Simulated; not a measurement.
# ZnO (P6_3mc): In_Zn, q = 0, part 2 of 2

Aim: the structure, spin and electronic states of In_Zn in ZnO (P6_3mc) with charge 0. The model is a cell of 72 host atoms with 1 Zn taken out and 1 In put in.

Plane-wave PAW DFT, r2SCAN; relaxation and single points of a defect supercell.

So far: The starting structure; Geometry, r2SCAN.

## (3) Single point

Level of this step: plane-wave PAW DFT, r2SCAN; single point of a neutral defect supercell on the structure relaxed with r2SCAN; PAW set soft_1.

Defect states can disperse in a cell of this size, so the energy is taken again at a 2×2×2 shifted mesh, on the relaxed structure. This run also reports how far each state near the gap is spread, and the spin density at the nuclei.

The sampling is now a 2×2×2 shifted mesh.

Contents of q0_M1.point/input.yaml:

```yaml
crystal:
  checkpoint: "../q0_M1.relax.run"
  host: checkpoint
basis:
  ecutwfc: 500
  xc_grid: 2
hamiltonian:
  xc: r2scan
  pseudopotentials: { kind: paw, paw: { folder: soft_1 } }
kpoints:
  mp_grid: { grid: [2, 2, 2], shift: [0.5, 0.5, 0.5] }
magnetization:
  spin_polarized: true
  initial_magnetization: 1
  spin_locking: { lock_magnetization: hard }
scf:
  occupations: { method: fermi_dirac, width: 0.01 }
  max_iter: 80
output:
  forces: true
  eigenvalues: true
  charged_corrections:
    epsilon: [5.3, 5.3, 5.34]
    static_epsilon: [10.07, 10.07, 10.93]
    defect_position: [0.444444, 0.555556, 0.500209]
  eigenstates: { localisation: true }
  populations: true
  efg: {}
checkpoint:
  read: "../q0_M1.relax.run"
  write: "../q0_M1.point.run"
  compress: false
  write_wavefunctions: false
  write_every: 100000
```

The run is started by

```console
$ dft run input.yaml --threads 4 --pin off --max-ram 15073MiB --backend cpu --events-out ev --progress --plain --runs-dir out
```

Numbers of over 12 decimals in the logs are rounded to 6 here.

The program printed:

```text
[...]
crystal.checkpoint: the structure is that of <dir>, a `relax` run, at its step 5: its result, under r2scan at a charge of 0 e; 72 atoms read, 0 with a starting moment; crystal.structure_sha256 for this input is
In: output.efg is read without spin–orbit coupling, which moves field gradients at and beside such atoms by some per cent and up to a factor of two; PAW files take it under magnetization.noncollinear and magnetization.spin_orbit
[...]
Crystal: 72 atoms, lattice volume = 850.248 Å³
Basis set: ecut = 500 eV, 21561 PW (Γ), exchange–correlation on 144×144×160 points (8 copies of the dense FFT grid, shifted against one another)
Bands: 397, of which v1, the nominal top of the filled ones, is band 325 counted from 1 (324 counted from 0)
Symmetry: 1 space group operations
[...]
k-points: 4 of 8 (time reversal used)
[...]
Stability of the state it starts from, as read at its close in the collinear treatment: not read, because the mixer in use, unlike msr1, does not test its closes by its own steps (another_mixer); its run was given moments
Starting moments: Σ|m| = 1 μB on 72 of 72 sites; this step starts from the density that it was given
[...]
SCF iter  11: F=-142502.694414 eV  HF=-142502.694414 eV  |F-HF|=8.47e-9  |Δ(HF+E_count)|=   3.26e-9  Δρ=6.92e-7 (↑6.74e-7 ↓6.92e-7)  dr2=1.03e-8  dr2_τ=9.56e-11  dr2_m=3.49e-10  M=1.000 μB ∫|m|=1.032 μB  ethr=7.17e-12  ⟨swp⟩=3.0  Hψ=7842  notcnv=0
SCF 1 converged in 11 iterations: F = -142502.694414 eV  dr2 = 1.03e-8
[...]
this state was not tested for a lower state beside it, because the mixer in use, unlike msr1, does not test its closes by its own steps (another_mixer; see scf.mixing.algorithm and scf.lower_state_search)
SCF converged after 11 iterations
Magnetization: 1.0000 μB (325.0000 up, 324.0000 down)
Absolute magnetization: 1.0417 μB (∫|ρ↑−ρ↓|, with the PAW one-centre terms)
[...]
Per-site moments (μB) at R_I (Å): [(0.00134642, 0.810290), (0.00146439, 0.810448), (0.011229, 0.810142), [... 69 left out ...]
Free energy (F): -142502.694414 eV
[...]
Internal energy: -142502.694414 eV  (E = F + TS)
E sigma→0 (E₀):  -142502.694414 eV
Fermi energy:    9.235595 (↑ 9.851943, ↓ 8.010456) eV
[...]
--- Forces (eV/Å), atoms counted from 1 ---
  atom   1  Zn    -0.01629506    -0.00609413     0.00017679
  atom   2  Zn     0.00496298    -0.01987720     0.00638412
  [... 3 atoms left out ...]
  atom   6  Zn    -0.00621791    -0.04532458     0.01209903
  [... 2 atoms left out ...]
  atom   9  Zn    -0.02144622    -0.01402368    -0.01992512
  [... 1 atom left out ...]
  atom  11  O      0.06380290     0.06917443     0.02048693
  [... 18 atoms left out ...]
  atom  30  Zn     0.01261826    -0.03840563     0.01183901
  [... 4 atoms left out ...]
  atom  35  O     -0.06931985     0.04370670     0.02263121
  atom  36  O      0.00294809    -0.00482505     0.03201136
  atom  37  Zn     0.01906619    -0.00550796     0.02827590
  atom  38  In     0.00635454     0.00100304    -0.00854630
  [... 1 atom left out ...]
  atom  40  O      0.01313254    -0.00523513    -0.08587174
  [... 2 atoms left out ...]
  atom  43  O     -0.02257818    -0.09439745     0.02059360
  [... 29 atoms left out ...]
  max |Σ_I F_I| component: 1.93e-2 eV/Å
--- PAW observables at the nuclei: V_zz in 10²¹ V/m², potentials from the cell's mean, atoms counted from 1 ---
  [... 10 lines on atoms farther from the defect left out ...]
  atom   6  Zn V_zz =    +1.647477   η = 0.7203   by run symmetry: allowed
            electrostatic potential = -3945.956824 V   contact ρ = 169866.366452 e/Å³   contact ρ_s (e/Å³): all electrons +0.672551, valence +0.673549
  [... 4 lines on atoms farther from the defect left out ...]
  atom   9  Zn V_zz =    +2.880856   η = 0.4943   by run symmetry: allowed
[...]
atom  11  O  V_zz =    +1.805944   η = 0.2288   by run symmetry: allowed
[...]
atom  30  Zn V_zz =    +1.681997   η = 0.7050   by run symmetry: allowed
[...]
atom  35  O  V_zz =    +1.922073   η = 0.1876   by run symmetry: allowed
[...]
atom  36  O  V_zz =    -0.304726   η = 0.1386   by run symmetry: allowed
[...]
atom  37  Zn V_zz =    +2.004252   η = 0.1567   by run symmetry: allowed
[...]
atom  38  In V_zz =    +1.638278   η = 0.1413   by run symmetry: allowed
[...]
atom  40  O  V_zz =    +1.842913   η = 0.0191   by run symmetry: allowed
[...]
atom  43  O  V_zz =    +1.816135   η = 0.2299   by run symmetry: allowed
[...]
--- Band table (eV; the first three rows and the last of 8) ---
[...]
[... further k-points left out ...]
--- Löwdin populations: 72 sites ---
  site symbol       q [e]    m [muB]
     0     Zn     10.5248     0.0109
     1     Zn     10.5259     0.0099
  [... 3 atoms left out ...]
     5     Zn     10.5222     0.0166
  [... 2 atoms left out ...]
     8     Zn     10.5232     0.0167
  [... 1 atom left out ...]
    10      O      7.1373     0.0227
  [... 18 atoms left out ...]
    29     Zn     10.5249     0.0189
  [... 4 atoms left out ...]
    34      O      7.1374     0.0217
    35      O      7.2994     0.0111
    36     Zn     10.5276     0.0193
    37     In     12.0820     0.0939
  [... 1 atom left out ...]
    39      O      7.1390     0.0219
  [... 2 atoms left out ...]
    42      O      7.1373     0.0227
  [... 29 atoms left out ...]
  spilling = 0.008982 (of n_electrons = 649.000000)
```

Run time: 6.8 min. Hardware: 4 threads of Arm Neoverse V2, shared host; peak memory 8.3 GiB; 25 min of CPU time.

Under r2SCAN at a 2×2×2 shifted mesh the largest force component on this structure is 0.09 eV/Å.

States next to the filling edge at the first k-point, on the run's own zero (eigenstates.tsv). The participation number counts the atoms that a state is spread over, of 72; bands count from 0.

```tsv
spin	band	energy (eV)	occupation	participation	largest share on	share
down	318	6.628	1.00	54.6	O4	0.04
down	319	6.679	1.00	48.5	O63	0.04
down	320	6.682	1.00	56.9	O23	0.03
down	321	6.693	1.00	53.2	O44	0.04
down	322	6.830	1.00	57.0	O51	0.03
down	323	6.906	1.00	55.7	O55	0.03
down	324	9.551	0.00	53.4	In38	0.06
down	325	10.307	0.00	42.0	In38	0.09
down	326	10.588	0.00	59.6	O19	0.03
down	327	10.786	0.00	63.3	Zn34	0.03
down	328	11.336	0.00	54.2	In38	0.04
up	319	6.663	1.00	51.7	O63	0.04
up	320	6.665	1.00	56.6	O23	0.03
up	321	6.676	1.00	53.0	O44	0.04
up	322	6.813	1.00	56.9	O51	0.03
up	323	6.890	1.00	55.4	O55	0.03
up	324	9.480	1.00	47.6	In38	0.08
up	325	10.235	0.00	42.0	In38	0.09
up	326	10.552	0.00	59.6	O19	0.03
up	327	10.743	0.00	62.5	Zn34	0.03
up	328	11.290	0.00	54.4	In38	0.04
up	329	11.483	0.00	58.0	O63	0.03
```

Valence electrons by atom (Löwdin), nearest atoms first, with the excess over far atoms of the same element, which can also hold differences between inequivalent host sites (the log counts sites from 0):

```tsv
atom	distance from the centre (Å)	electrons	excess
In38	0.01	12.082	-
O35	2.07	7.137	-0.181
O11	2.07	7.137	-0.181
O43	2.08	7.137	-0.181
O40	2.08	7.139	-0.179
O36	3.19	7.299	-0.019
Zn6	3.28	10.522	-0.005
Zn30	3.28	10.525	-0.002
```

The atoms' spheres hold 0.46 of the 1 μB, none over 0.03 μB.

Isotropic hyperfine couplings from the contact spin densities (Fermi contact term with core polarisation, no dipolar part), the largest:

```tsv
atom	isotope	distance from the centre (Å)	contact spin density (e/Å³)	A (MHz)
In38	115In	0.01	10.3	1501.5
O40	17O	2.08	0.927	-83.2
O35	17O	2.07	0.858	-77.1
O11	17O	2.07	0.832	-74.7
O43	17O	2.08	0.832	-74.7
O36	17O	3.19	0.473	-42.5
O19	17O	3.79	0.440	-39.5
O16	17O	3.79	0.428	-38.5
O48	17O	3.80	0.428	-38.4
O32	17O	3.79	0.426	-38.3
```

From the caveats of place-levels on the r2SCAN run of this state at a 2×2×2 shifted mesh, each cut to its opening words:

- charge 0 (1 μB): a band-filling correction moves a carrier to the host's band edge, which changes its energy by -0.687 eV
- charge 0 (1 μB): its displacements don't fall off away from the defect: farther atoms stand 0.015 Å off the host's places
- charge 0 (1 μB): its moments are held at its close (magnetization.spin_locking), by a field of 0.245 eV a Bohr magneton, and its energy and levels are of the state that this [...]
- charge 0 (1 μB): flagged: stability check not made

## (4) Summary of results

```json
{"charge": "0", "total moment": "1.00 μB, locked in the input", "energy gained in the first finished relaxation of this state as set up": "1.49 eV, from the randomly displaced start", "largest displacement from the ideal sites": "0.11 Å", "neighbours of In38": "O 2.07, O 2.07, O 2.07, O 2.09, O 3.18, Zn 3.28, Zn 3.28, Zn 3.28, Zn 3.28, Zn 3.28, Zn 3.28, Zn 3.28, Zn 3.28, Zn 3.28 Å", "move of In38 off its site": "0.01 Å", "states at the filling edge": "highest filled above lowest empty"}
```

**Reading.** At charge 0 the cell relaxes by 1.49 eV from its start (a figure that depends in part on that start) in its first finished relaxation; after the last one (r2SCAN) atoms stand up to 0.11 Å from the ideal sites. place-levels (r2SCAN) holds charge 0 at 1 μB, and puts (+1/0) at 1.28 eV (with band filling) and (0/−1) at 1.29 eV (with band filling) above the valence top, with a gap of 1.23 eV. The energy fell by 1.494 eV from the randomly displaced start; against the sites as typed, O43 ends farthest off, by 0.11 Å, once the mean shift is taken out. Under r2SCAN at a 2×2×2 shifted mesh, the highest filled level lies above the lowest empty one, over k-points or spin channels, under a smearing of 0.01 eV. Under r2SCAN at a 2×2×2 shifted mesh, the place-levels run that reads this state adds a band-filling term of -0.69 eV, which it does where it finds carriers beyond a band edge of the host. Under r2SCAN the spin or a carrier reads as spread out; as far as it is, those hyperfine couplings shrink as the cell grows and aren't those of a centre alone. Limits: r2SCAN makes the gap too small and tends to spread out bound carriers; spin–orbit coupling, which can matter with heavy atoms, is left out.

[Logs are printed without paths, hosts, clocks, repeated set-up lines and the standing remarks that a program may print on its own settings, such as how far it seeks lower states.]

[Hosts, paths, dates, database ids (printed as entryN), source tags and the programs' standing remarks are cut or masked in the printed files.]

[A defect's name tells the site on which it was built; relaxed atoms can leave that site.]

[For some hosts the program warned that the k-mesh of the response run may be too coarse for force constants and the static dielectric constant; such warnings are not shown here.]
